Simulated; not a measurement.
## La2O3 (P-3m1): ε0 along the axis against strain, fitted and tested on a withheld row

System: La2O3 (P-3m1), 3 O and 2 La in the cell. From the study “La2O3 (P-3m1): modes against uniaxial strain along c”.

Method: DFT LDA, scalar-relativistic, plane waves, PAW; PAW set soft_1. Settings shared by all rows: cutoff 420 eV, 9×9×4 k-mesh. Spin-orbit coupling is left out, which can matter for the heavy elements here. The PAW files were made for PBE; the program adapts parts of them to the functional of the run, but their partial waves stay those of PBE, an approximation that was not tested in this session. Only the zone centre was solved, so an instability at another wavevector cannot show here.

Stress is positive in compression; energies are extrapolated to zero smearing, and E0 is that at rest; the edges not held and the atoms are relaxed in each cell.

Results; the value marked ? is withheld:

| strain (%) | ε0 along the axis |
| --- | --- |
| -4 | 23.719 |
| -3 | 23.929 |
| -2 | 24.195 |
| -1 | 24.528 |
| 0 | ? |
| 1 | 25.417 |
| 2 | 25.986 |
| 3 | 26.660 |
| 4 | 27.434 |

Fit the rows given and predict the ε0 along the axis at strain = 0 %.

**Law.** No simple law fixes how ε0 follows the strain; it is smooth while the state stays the same, so a cubic is fitted. In symbols, ε0 = c0 + c1 x + c2 x² + c3 x³, x in %.

**Fit.** Least squares on 8 rows gives c0 = 24.9309, c1 = 0.44275, c2 = 0.040341 and c3 = 0.0013544.

| strain (%) | computed | fit | computed − fit |
| --- | --- | --- | --- |
| -4 | 23.719 | 23.7187 | 0.0003 |
| -3 | 23.929 | 23.9292 | -0.0002 |
| -2 | 24.195 | 24.1959 | -0.0009 |
| -1 | 24.528 | 24.5271 | 0.0009 |
| 1 | 25.417 | 25.4153 | 0.0017 |
| 2 | 25.986 | 25.9886 | -0.0026 |
| 3 | 26.660 | 26.6588 | 0.0012 |
| 4 | 27.434 | 27.4340 | 0.0000 |

At zero strain ε0 changes by 1.78 % for each percent of strain.

**Prediction.** At strain = 0 % the law predicts 24.9309. The computed value is 24.934, 0.0031 above the prediction (under 0.1 % of it). The row lies between fitted rows, so this is an interpolation. The miss is 2.5 times the rms residual of the fit, 0.0013.

Wall times in the study that this comes from, which may hold more runs than are used here (LDA, La2O3, 5 atoms, k-mesh 9×9×4, cutoff 420 eV), all on 8 threads of Arm Neoverse V2, shared host:

| run | runs | wall time |
| --- | --- | --- |
| cell relaxation | 10 | 3.4 to 16 s each |
| DFPT phonons | 9 | 52 to 55 s each |

[Hosts, paths, dates, database ids (printed as entryN), source tags and the programs' standing remarks are cut or masked in the printed files.]
